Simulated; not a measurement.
## SiO2 (P3_121): Nb_Si, q = −1

Wanted: the geometry of Nb_Si at charge −1 in SiO2 (P3_121), and the states that it brings. We take a cell of 72 host atoms with 1 Si taken out and 1 Nb put in.

Program: an electronic-structure code. Level of theory: plane-wave PAW DFT, r2SCAN; relaxation and single points of a defect supercell at fixed charge in a uniform background. Results are calculated unless marked as measured.

**1. The structure**

The cell holds 72 atoms: 23 Si, 48 O and 1 Nb. Cell: a = 9.842 Å, b = 9.842 Å, c = 10.833 Å, α = 90.0°, β = 90.0°, γ = 120.0°. It derives from SiO2 (space group P3_121). Nearest the centre at fractional (0.266, 0.266, 0.500): Nb10 at 0.00 Å, O9 at 1.61 Å, O14 at 1.61 Å, O16 at 1.62 Å, O4 at 1.62 Å, Si30 at 3.06 Å, Si38 at 3.06 Å, Si12 at 3.06 Å. The cell carries charge −1.

Known beforehand: the electronic dielectric constant, (2.49, 2.49, 2.52), and the static one, (4.64, 4.64, 4.86), computed on the host (DFPT, PBEsol, on the r2SCAN cell), and a cell off the functional's own equilibrium shifts the ionic part.

The cell's shortest repeat is 9.8 Å.

**2. Relaxing the atoms, r2SCAN**

Each atom starts 0.05 Å or so off its site in a random direction: a symmetric start keeps its symmetry, and would miss off-centre moves and Jahn–Teller distortions. Forces are taken at one point at (¼, ¼, ¼). The cell holds 1 electron more than the neutral one, with a uniform background that keeps it neutral on the whole.

qm1.relax/input.yaml reads:

```yaml
crystal:
  lattice:
    - [9.84220413, 0.0, 0.0]
    - [-4.92110207, 8.52359881, 0.0]
    - [0.0, 0.0, 10.83306953]
  atoms:
    - { symbol: Si, position: [0.26551436, 0.26551436, 0.0] }
    - { symbol: Si, position: [0.0, 0.23448564, 0.33333333] }
    - { symbol: Si, position: [0.23448564, 0.0, 0.16666667] }
    - { symbol: O, position: [0.13451903, 0.2066065, 0.39229212] }
    - { symbol: O, position: [0.2933935, 0.42791253, 0.05895878] }
    - { symbol: O, position: [0.07208747, 0.36548097, 0.22562545] }
    - { symbol: O, position: [0.2066065, 0.13451903, 0.10770788] }
    - { symbol: O, position: [0.36548097, 0.07208747, 0.27437455] }
    - { symbol: O, position: [0.42791253, 0.2933935, 0.44104122] }
    - { symbol: Nb, position: [0.26551436, 0.26551436, 0.5] }
    - { symbol: Si, position: [0.0, 0.23448564, 0.83333333] }
    - { symbol: Si, position: [0.23448564, 0.0, 0.66666667] }
    - { symbol: O, position: [0.13451903, 0.2066065, 0.89229212] }
    - { symbol: O, position: [0.2933935, 0.42791253, 0.55895878] }
    - { symbol: O, position: [0.07208747, 0.36548097, 0.72562545] }
    - { symbol: O, position: [0.2066065, 0.13451903, 0.60770788] }
    - { symbol: O, position: [0.36548097, 0.07208747, 0.77437455] }
    - { symbol: O, position: [0.42791253, 0.2933935, 0.94104122] }
    - { symbol: Si, position: [0.26551436, 0.76551436, 0.0] }
    - { symbol: Si, position: [0.0, 0.73448564, 0.33333333] }
    - { symbol: Si, position: [0.23448564, 0.5, 0.16666667] }
    - { symbol: O, position: [0.13451903, 0.7066065, 0.39229212] }
    - { symbol: O, position: [0.2933935, 0.92791253, 0.05895878] }
    - { symbol: O, position: [0.07208747, 0.86548097, 0.22562545] }
    - { symbol: O, position: [0.2066065, 0.63451903, 0.10770788] }
    - { symbol: O, position: [0.36548097, 0.57208747, 0.27437455] }
    - { symbol: O, position: [0.42791253, 0.7933935, 0.44104122] }
    - { symbol: Si, position: [0.26551436, 0.76551436, 0.5] }
    - { symbol: Si, position: [0.0, 0.73448564, 0.83333333] }
    - { symbol: Si, position: [0.23448564, 0.5, 0.66666667] }
    - { symbol: O, position: [0.13451903, 0.7066065, 0.89229212] }
    - { symbol: O, position: [0.2933935, 0.92791253, 0.55895878] }
    - { symbol: O, position: [0.07208747, 0.86548097, 0.72562545] }
    - { symbol: O, position: [0.2066065, 0.63451903, 0.60770788] }
    - { symbol: O, position: [0.36548097, 0.57208747, 0.77437455] }
    - { symbol: O, position: [0.42791253, 0.7933935, 0.94104122] }
    - { symbol: Si, position: [0.76551436, 0.26551436, 0.0] }
    - { symbol: Si, position: [0.5, 0.23448564, 0.33333333] }
    - { symbol: Si, position: [0.73448564, 0.0, 0.16666667] }
    - { symbol: O, position: [0.63451903, 0.2066065, 0.39229212] }
    - { symbol: O, position: [0.7933935, 0.42791253, 0.05895878] }
    - { symbol: O, position: [0.57208747, 0.36548097, 0.22562545] }
    - { symbol: O, position: [0.7066065, 0.13451903, 0.10770788] }
    - { symbol: O, position: [0.86548097, 0.07208747, 0.27437455] }
    - { symbol: O, position: [0.92791253, 0.2933935, 0.44104122] }
    - { symbol: Si, position: [0.76551436, 0.26551436, 0.5] }
    - { symbol: Si, position: [0.5, 0.23448564, 0.83333333] }
    - { symbol: Si, position: [0.73448564, 0.0, 0.66666667] }
    - { symbol: O, position: [0.63451903, 0.2066065, 0.89229212] }
    - { symbol: O, position: [0.7933935, 0.42791253, 0.55895878] }
    - { symbol: O, position: [0.57208747, 0.36548097, 0.72562545] }
    - { symbol: O, position: [0.7066065, 0.13451903, 0.60770788] }
    - { symbol: O, position: [0.86548097, 0.07208747, 0.77437455] }
    - { symbol: O, position: [0.92791253, 0.2933935, 0.94104122] }
    - { symbol: Si, position: [0.76551436, 0.76551436, 0.0] }
    - { symbol: Si, position: [0.5, 0.73448564, 0.33333333] }
    - { symbol: Si, position: [0.73448564, 0.5, 0.16666667] }
    - { symbol: O, position: [0.63451903, 0.7066065, 0.39229212] }
    - { symbol: O, position: [0.7933935, 0.92791253, 0.05895878] }
    - { symbol: O, position: [0.57208747, 0.86548097, 0.22562545] }
    - { symbol: O, position: [0.7066065, 0.63451903, 0.10770788] }
    - { symbol: O, position: [0.86548097, 0.57208747, 0.27437455] }
    - { symbol: O, position: [0.92791253, 0.7933935, 0.44104122] }
    - { symbol: Si, position: [0.76551436, 0.76551436, 0.5] }
    - { symbol: Si, position: [0.5, 0.73448564, 0.83333333] }
    - { symbol: Si, position: [0.73448564, 0.5, 0.66666667] }
    - { symbol: O, position: [0.63451903, 0.7066065, 0.89229212] }
    - { symbol: O, position: [0.7933935, 0.92791253, 0.55895878] }
    - { symbol: O, position: [0.57208747, 0.86548097, 0.72562545] }
    - { symbol: O, position: [0.7066065, 0.63451903, 0.60770788] }
    - { symbol: O, position: [0.86548097, 0.57208747, 0.77437455] }
    - { symbol: O, position: [0.92791253, 0.7933935, 0.94104122] }
  host:
    repeats: [2, 2, 2]
    atoms:
      - { symbol: Si, position: [0.53102872, 0.53102872, 0.0] }
      - { symbol: Si, position: [0.0, 0.46897128, 0.66666667] }
      # ... 7 more atoms of the perfect host
total_charge: -1
basis:
  ecutwfc: 500
  xc_grid: 2
hamiltonian:
  xc: r2scan
  pseudopotentials: { kind: paw, paw: { folder: soft_1 } }
kpoints:
  mp_grid: { grid: [1, 1, 1], shift: [0.25, 0.25, 0.25] }
scf:
  occupations: { method: fixed }
  max_iter: 80
output:
  forces: true
  charged_corrections:
    epsilon: [2.49, 2.49, 2.52]
    static_epsilon: [4.64, 4.64, 4.86]
    defect_position: [0.265514, 0.265514, 0.5]
relax:
  f_tol: 0.02
  max_steps: 80
  random_displacement: { amplitude: 0.05, seed: 6917 }
checkpoint:
  write: "../qm1.relax.run"
  compress: false
  write_wavefunctions: true
  write_every: 100000
```

Started as:

```sh
dft run input.yaml --threads 4 --pin off --max-ram 15073MiB --backend cpu --events-out ev --progress --plain --runs-dir out
```

Numbers of over 12 decimals in the logs are rounded to 6 here.

The program printed:

```text
[... repeated set-up lines and file paths are left out, and long positions are rounded to six places ...]
Engine: dft, x86_64-unknown-linux-gnu
Pseudopotentials: kind: paw
Pseudopotential: Si, paw, valence charge 4, recommended cutoff 500 eV (meta_gga), soft_1/Si.paw
Pseudopotential: O, paw, valence charge 6, recommended cutoff 500 eV (meta_gga), soft_1/O.paw
Pseudopotential: Nb, paw, valence charge 13, recommended cutoff 500 eV (meta_gga), soft_1/Nb.paw
Functional definition: r2SCAN
  parameter k0 = 0.174
  parameter k1 = 0.065
  parameter a1 = 4.9479
  exchange = r2scan_x(k0 = k0, k1 = k1, a1 = a1)
  correlation = r2scan_c
Crystal: 72 atoms, lattice volume = 908.797 Å³
Basis set: ecut = 500 eV, 23025 PW (Γ), exchange–correlation on 144×144×160 points (8 copies of the dense FFT grid, shifted against one another)
Bands: 269, of which v1, the nominal top of the filled ones, is band 197 counted from 1 (196 counted from 0)
Symmetry: 1 space group operations
k-points: 1
Non-local potential: Si, projectors of the file, l = 0: 2, l = 1: 2, l = 2: 1
Non-local potential: O, projectors of the file, l = 0: 2, l = 1: 2, l = 2: 1
Non-local potential: Nb, projectors of the file, l = 0: 3, l = 1: 2, l = 2: 2, l = 3: 1
PAW form: soft (Blöchl's): semilocal exchange-correlation on the pseudo side does not see the compensation charge
PAW frozen core: Si, regenerated for the run's functional (the file was generated under x = pbe(κ = 0.804, μ = 0.219515), c = pbe(β = 0.066725))
PAW frozen core: O, regenerated for the run's functional (the file was generated under x = pbe(κ = 0.804, μ = 0.219515), c = pbe(β = 0.066725))
PAW frozen core: Nb, regenerated for the run's functional (the file was generated under x = pbe(κ = 0.804, μ = 0.219515), c = pbe(β = 0.066725))
PAW one-centre angular grid: Si, 302 points (default); XC on 160 Gauss nodes
PAW one-centre angular grid: O, 302 points (default); XC on 160 Gauss nodes
PAW one-centre angular grid: Nb, 590 points (default); XC on 160 Gauss nodes
Initial density: superposition of atomic densities (chi_scale 0.1, normalization cell, long waves kept (reshape's long-wave potential 0.42 eV rms))
Initial wavefunctions: pseudopotential atomic-orbital guess
Functional: x = r2scan, c = r2scan; τ floored in thin density (d = 2e-4 eV/Å³)
SCF iter   1: F=—  HF=-46654.856402 eV  |F-HF|=—  |Δ(HF+E_count)|=         —  Δρ=1.29e-1  dr2=1.56e2  dr2_τ=1.79e1  ethr=3.10e-3  ⟨swp⟩=5.0  Hψ=882  notcnv=0  defer=68
preconditioner: auto → Resta (q_TF=auto, 2.374 Å⁻¹)  ε∞=3.0  [insulator: Δε(μ)=0.079 eV  Ē_g=14.916 eV  n_scr=212 (ndim 8)  ℏωp=21.0 eV  f_vac=0.004  ε∞_Penn≈3.0]
SCF iter   2: F=—  HF=-46620.295053 eV  |F-HF|=—  |Δ(HF+E_count)|=    3.46e1  Δρ=4.44e-2  dr2=1.08e1  dr2_τ=3.32e0  ethr=3.10e-3  ⟨swp⟩=4.0  Hψ=637  notcnv=0  defer=69
SCF iter   3: F=—  HF=-46622.935959 eV  |F-HF|=—  |Δ(HF+E_count)|=    2.64e0  Δρ=2.58e-2  dr2=3.93e0  dr2_τ=4.55e-1  ethr=2.74e-3  ⟨swp⟩=3.0  Hψ=479  notcnv=0  defer=70
SCF iter   4: F=—  HF=-46623.874123 eV  |F-HF|=—  |Δ(HF+E_count)|=   9.38e-1  Δρ=1.12e-2  dr2=2.25e0  dr2_τ=2.37e-1  ethr=9.97e-4  ⟨swp⟩=3.0  Hψ=484  notcnv=0  defer=69
SCF iter   5: F=—  HF=-46623.524421 eV  |F-HF|=—  |Δ(HF+E_count)|=   3.50e-1  Δρ=5.10e-3  dr2=4.70e-1  dr2_τ=1.89e-2  ethr=5.70e-4  ⟨swp⟩=4.0  Hψ=408  notcnv=0  defer=70
SCF iter   6: F=—  HF=-46623.443253 eV  |F-HF|=—  |Δ(HF+E_count)|=   8.12e-2  Δρ=1.33e-3  dr2=1.18e-2  dr2_τ=1.48e-3  ethr=1.19e-4  ⟨swp⟩=4.0  Hψ=407  notcnv=0  defer=70
SCF iter   7: F=—  HF=-46623.444909 eV  |F-HF|=—  |Δ(HF+E_count)|=   1.66e-3  Δρ=8.09e-4  dr2=8.13e-3  dr2_τ=7.50e-4  ethr=3.00e-6  ⟨swp⟩=3.0  Hψ=406  notcnv=0  defer=70
SCF iter   8: F=—  HF=-46623.444945 eV  |F-HF|=—  |Δ(HF+E_count)|=   3.65e-5  Δρ=2.89e-4  dr2=1.27e-3  dr2_τ=7.90e-5  ethr=2.06e-6  ⟨swp⟩=3.0  Hψ=477  notcnv=0  defer=70
SCF iter   9: F=—  HF=-46623.444890 eV  |F-HF|=—  |Δ(HF+E_count)|=   5.55e-5  Δρ=1.11e-4  dr2=2.55e-4  dr2_τ=1.79e-5  ethr=3.22e-7  ⟨swp⟩=2.0  Hψ=400  notcnv=0  defer=70
SCF iter  10: F=-46623.444878 eV  HF=-46623.444880 eV  |F-HF|=2.06e-6  |Δ(HF+E_count)|=   9.60e-6  Δρ=2.91e-5  dr2=8.47e-6  dr2_τ=1.38e-6  ethr=2.54e-9  ⟨swp⟩=4.0  Hψ=974  notcnv=0
SCF 1 converged in 10 iterations: F = -46623.444878 eV  dr2 = 8.47e-6
  greatest PAW one-centre occupation: 1.002 electrons in one spin orbital (limit 2), on the Nb atom at site 9 (counted from 0), in its partial waves of l = 0
relax step   1: F+E_penalty+E_count = -46623.44487810 eV  Δ(F+E_penalty+E_count) = +0.000e0 eV  max|allowed force component| = 1.570e1 eV/Å  Δτ_max = 0.0000 Å  (10 SCF iters, dr2 threshold 1.00e-5 eV, accepted)
[... the SCF cycles and remarks between the steps are left out from here to the last step ...]
relax step   2: F+E_penalty+E_count = -46631.19567510 eV  Δ(F+E_penalty+E_count) = -7.751e0 eV  max|allowed force component| = 5.679e0 eV/Å  Δτ_max = 0.1800 Å  (18 SCF iters, dr2 threshold 1.00e-4 eV, accepted)
relax step   3: F+E_penalty+E_count = -46633.96913915 eV  Δ(F+E_penalty+E_count) = -2.773e0 eV  max|allowed force component| = 1.672e0 eV/Å  Δτ_max = 0.1729 Å  (37 SCF iters, dr2 threshold 1.00e-4 eV, accepted)
relax step   4: F+E_penalty+E_count = -46634.83825779 eV  Δ(F+E_penalty+E_count) = -8.691e-1 eV  max|allowed force component| = 8.605e-1 eV/Å  Δτ_max = 0.2000 Å  (11 SCF iters, dr2 threshold 1.00e-4 eV, accepted)
relax step   5: F+E_penalty+E_count = -46635.33830436 eV  Δ(F+E_penalty+E_count) = -5.000e-1 eV  max|allowed force component| = 7.527e-1 eV/Å  Δτ_max = 0.1949 Å  (7 SCF iters, dr2 threshold 6.42e-5 eV, accepted)
relax step   6: F+E_penalty+E_count = -46635.50262591 eV  Δ(F+E_penalty+E_count) = -1.643e-1 eV  max|allowed force component| = 8.352e-1 eV/Å  Δτ_max = 0.1696 Å  (7 SCF iters, dr2 threshold 1.00e-4 eV, accepted)
relax step   7: F+E_penalty+E_count = -46635.61027149 eV  Δ(F+E_penalty+E_count) = -1.076e-1 eV  max|allowed force component| = 5.209e-1 eV/Å  Δτ_max = 0.2000 Å  (7 SCF iters, dr2 threshold 1.00e-4 eV, accepted)
relax step   8: F+E_penalty+E_count = -46635.70209907 eV  Δ(F+E_penalty+E_count) = -9.183e-2 eV  max|allowed force component| = 2.301e-1 eV/Å  Δτ_max = 0.1024 Å  (6 SCF iters, dr2 threshold 1.00e-4 eV, accepted)
relax step   9: F+E_penalty+E_count = -46635.71515007 eV  Δ(F+E_penalty+E_count) = -1.305e-2 eV  max|allowed force component| = 1.443e-1 eV/Å  Δτ_max = 0.1806 Å  (7 SCF iters, dr2 threshold 1.03e-5 eV, accepted)
relax step  10: F+E_penalty+E_count = -46635.73684019 eV  Δ(F+E_penalty+E_count) = -2.169e-2 eV  max|allowed force component| = 8.049e-2 eV/Å  Δτ_max = 0.0787 Å  (7 SCF iters, dr2 threshold 4.06e-6 eV, accepted)
relax step  11: F+E_penalty+E_count = -46635.73962820 eV  Δ(F+E_penalty+E_count) = -2.788e-3 eV  max|allowed force component| = 2.017e-2 eV/Å  Δτ_max = 0.0268 Å  (7 SCF iters, dr2 threshold 2.02e-6 eV, accepted)
SCF iter   1: F=—  HF=-46635.738491 eV  |F-HF|=—  |Δ(HF+E_count)|=         —  Δρ=3.01e-4  dr2=5.26e-4  dr2_τ=7.69e-3  ethr=1.20e-6  ⟨swp⟩=5.0  Hψ=536  notcnv=0  defer=70
SCF iter   2: F=—  HF=-46635.739037 eV  |F-HF|=—  |Δ(HF+E_count)|=   5.47e-4  Δρ=1.82e-4  dr2=2.13e-4  dr2_τ=9.85e-6  ethr=1.34e-7  ⟨swp⟩=2.0  Hψ=476  notcnv=0  defer=70
SCF iter   3: F=—  HF=-46635.739007 eV  |F-HF|=—  |Δ(HF+E_count)|=   3.04e-5  Δρ=7.78e-5  dr2=4.07e-5  dr2_τ=8.23e-6  ethr=5.40e-8  ⟨swp⟩=2.0  Hψ=398  notcnv=0  defer=68
SCF iter   4: F=—  HF=-46635.739791 eV  |F-HF|=—  |Δ(HF+E_count)|=   7.84e-4  Δρ=3.03e-5  dr2=4.30e-6  dr2_τ=5.23e-7  ethr=1.03e-8  ⟨swp⟩=2.0  Hψ=397  notcnv=0  defer=68
SCF iter   5: F=—  HF=-46635.739792 eV  |F-HF|=—  |Δ(HF+E_count)|=   1.14e-6  Δρ=8.74e-6  dr2=6.28e-7  dr2_τ=7.17e-8  ethr=1.09e-9  ⟨swp⟩=2.0  Hψ=350  notcnv=0  defer=68
SCF iter   6: F=—  HF=-46635.739792 eV  |F-HF|=—  |Δ(HF+E_count)|=   1.66e-7  Δρ=4.94e-6  dr2=1.61e-7  dr2_τ=2.06e-8  ethr=1.59e-10  ⟨swp⟩=2.0  Hψ=398  notcnv=0  defer=68
SCF iter   7: F=-46635.739792 eV  HF=-46635.739792 eV  |F-HF|=3.73e-9  |Δ(HF+E_count)|=   2.74e-8  Δρ=1.65e-6  dr2=1.78e-8  dr2_τ=1.37e-9  ethr=2.54e-11  ⟨swp⟩=4.0  Hψ=813  notcnv=0
SCF 12 converged in 7 iterations: F = -46635.739792 eV  dr2 = 1.78e-8
relax step  12: F+E_penalty+E_count = -46635.73979233 eV  Δ(F+E_penalty+E_count) = -1.641e-4 eV  max|allowed force component| = 7.789e-3 eV/Å  Δτ_max = 0.0063 Å  (7 SCF iters, accepted)
NSCF: frozen V_eff on 1 k-points
the band table was solved once a step of the walk had ended and its energy, with any forces and stress, was formed, with the checks that follow a solve (1465 applications of the Hamiltonian). They found nothing against the state; [...]
iter 1 solved again at ethr=4.54e-12 eV; its pass at ethr=3.10e-3 eV (dr2=1.79e-8 eV) is discarded
SCF iter   1: F=—  HF=-46635.739792 eV  |F-HF|=—  |Δ(HF+E_count)|=         —  Δρ=1.65e-6  dr2=1.78e-8  dr2_τ=1.37e-9  ethr=4.54e-12  ⟨swp⟩=2.0  Hψ=942  notcnv=0
SCF iter   2: F=-46635.739792 eV  HF=-46635.739792 eV  |F-HF|=1.46e-10  |Δ(HF+E_count)|=  9.46e-11  Δρ=7.93e-7  dr2=4.83e-9  dr2_τ=1.94e-10  ethr=4.52e-12  ⟨swp⟩=3.0  Hψ=616  notcnv=0
SCF 13 converged in 2 iterations: F = -46635.739792 eV  dr2 = 4.83e-9
NSCF: frozen V_eff on 1 k-points
the band table was solved once a step of the walk had ended and its energy, with any forces and stress, was formed, with the checks that follow a solve (939 applications of the Hamiltonian). They found nothing against the state; [...]
SCF converged after 2 iterations
Free energy (F): -46635.739792 eV
Harris-Foulkes:  -46635.739792 eV  (|F-HF|=1.46e-10)
Internal energy: -46635.739792 eV  (E = F + TS)
E sigma→0 (E₀):  -46635.739792 eV
Fermi energy:    7.942222 eV
--- Per-component energies (eV) ---
  E_band       = -2073.772629
  E_kinetic    = 9745.267152
  E_local      = -24585.350819  (includes V_loc(G=0)·N_el)
  E_nonlocal   = 3068.904176
  E_hartree    = 9045.801417
  E_xc         = -4838.272187
  E_vxc        = -6406.201376  (∫ρ·V_xc dr)
  E_paw        = -22985.686388  (= ΣΔE_a)
  E_vpaw       = -2388.333963  (= ΣTr[D̂ρ^β])
  E_aug_tail   = 0.013492  (compensation charges beyond the density's cutoff)
  E_vtau       = 400.325902  (kinetic-family band-sum trace: ∫τ·v_τ [+ j·A + Jᵃ·Aᵃ] dr)
  E_ewald      = -16082.933069
  E_core_change = -3.483566  (= ΣΔE_core)
  E_smearing   = -0.000000  (= −TS)
  E_closure    = 0.000000  (closes the sum)
  E_deformation_potential = -12.090994  (in the stress; not in F)
  Σ components = -46635.739792   (vs F -46635.739792, Δ=0.00e0)
--- Forces (eV/Å), atoms counted from 1 ---
  atom   1  Si    -0.00115617    -0.00249425    -0.00031981
  atom   2  Si     0.00040731     0.00069604    -0.00775257
  [... 1 atom left out ...]
  atom   4  O      0.00164659     0.00215147     0.00778258
  [... 4 atoms left out ...]
  atom   9  O      0.00515973     0.00105070     0.00116187
  atom  10  Nb     0.00010328    -0.00399890    -0.00620500
  [... 1 atom left out ...]
  atom  12  Si    -0.00051308     0.00100917     0.00276579
  [... 1 atom left out ...]
  atom  14  O     -0.00291009     0.00213535     0.00193848
  [... 1 atom left out ...]
  atom  16  O      0.00060245     0.00491823    -0.00150807
  [... 13 atoms left out ...]
  atom  30  Si    -0.00242347    -0.00314449     0.00168647
  [... 1 atom left out ...]
  atom  32  O      0.00015642     0.00037755     0.00098539
  [... 5 atoms left out ...]
  atom  38  Si     0.00003372    -0.00412248    -0.00264544
  [... 34 atoms left out ...]
  max |Σ_I F_I| component: 4.68e-4 eV/Å
--- Charged-cell corrections in eV (Makov–Payne, q = -1.000 e, ε = [4.640, 4.640, 4.860]) ---
  F (periodic)     = -46635.739792  (uncorrected; the corrections below are reported, never added to it)
  E_corr1          = +0.447975  (monopole, q²α_M/2ε̄L, of the cell on which ε is isotropic)
  F Makov-Payne    = -46635.291818  (F + E_corr1; no measured alignment; for a localised charge, not one spread in a band: unchecked)
  no potential alignment in this run, which stands beside a crystal: run the host's input off dft write-host-input, and read the two finished runs by dft place-levels (neither reads a slab, a wire or a sheet, whose cell leaves a vacuum)
--- Band table (eV) ---
  k-point 0: bands = ["-50.6669", "-26.6275", "-26.5220", "-25.5114", [... 261 left out ...] "14.9640", "15.0434", "15.0779", "15.1389"]
--- Relaxed structure (12 steps of the walk, 12 accepted, 0 SCFs on fresh bases) ---
  F+E_penalty+E_count = -46635.73979233 eV   max|allowed force component| = 7.789e-3 eV/Å
  atoms:
    - { symbol: Si, position: [0.274594, 0.274336, 0.000208] }
    - { symbol: Si, position: [0.012529, 0.239949, 0.316227] }
    [... 1 atom left out ...]
    - { symbol: O, position: [0.177100, 0.249247, 0.337921] }
    [... 4 atoms left out ...]
    - { symbol: O, position: [0.444328, 0.243860, 0.446656] }
    - { symbol: Nb, position: [0.274013, 0.273545, 0.500157] }
    [... 1 atom left out ...]
    - { symbol: Si, position: [0.239660, 0.011422, 0.684283] }
    [... 1 atom left out ...]
    - { symbol: O, position: [0.247954, 0.446199, 0.553339] }
    [... 1 atom left out ...]
    - { symbol: O, position: [0.248396, 0.175638, 0.662128] }
    [... 13 atoms left out ...]
    - { symbol: Si, position: [0.215679, 0.516292, 0.673356] }
    [... 1 atom left out ...]
    - { symbol: O, position: [0.284997, 0.944246, 0.563051] }
    [... 5 atoms left out ...]
    - { symbol: Si, position: [0.516671, 0.214467, 0.326710] }
    [... 34 atoms left out ...]
```

Run time: 2.1 min. Hardware: 4 threads of Intel Xeon 6975P-C (Granite Rapids), shared host; peak memory 2.2 GiB; 7.9 min of CPU time.

(Continued in part 2 of 2.)

[Logs are printed without paths, hosts, clocks, repeated set-up lines and the standing remarks that a program may print on its own settings, such as how far it seeks lower states.]

[Hosts, paths, dates, database ids (printed as entryN), source tags and the programs' standing remarks are cut or masked in the printed files.]

[A defect's name tells the site on which it was built; relaxed atoms can leave that site.]

[For some hosts the program warned that the k-mesh of the response run may be too coarse for force constants and the static dielectric constant; such warnings are not shown here.]
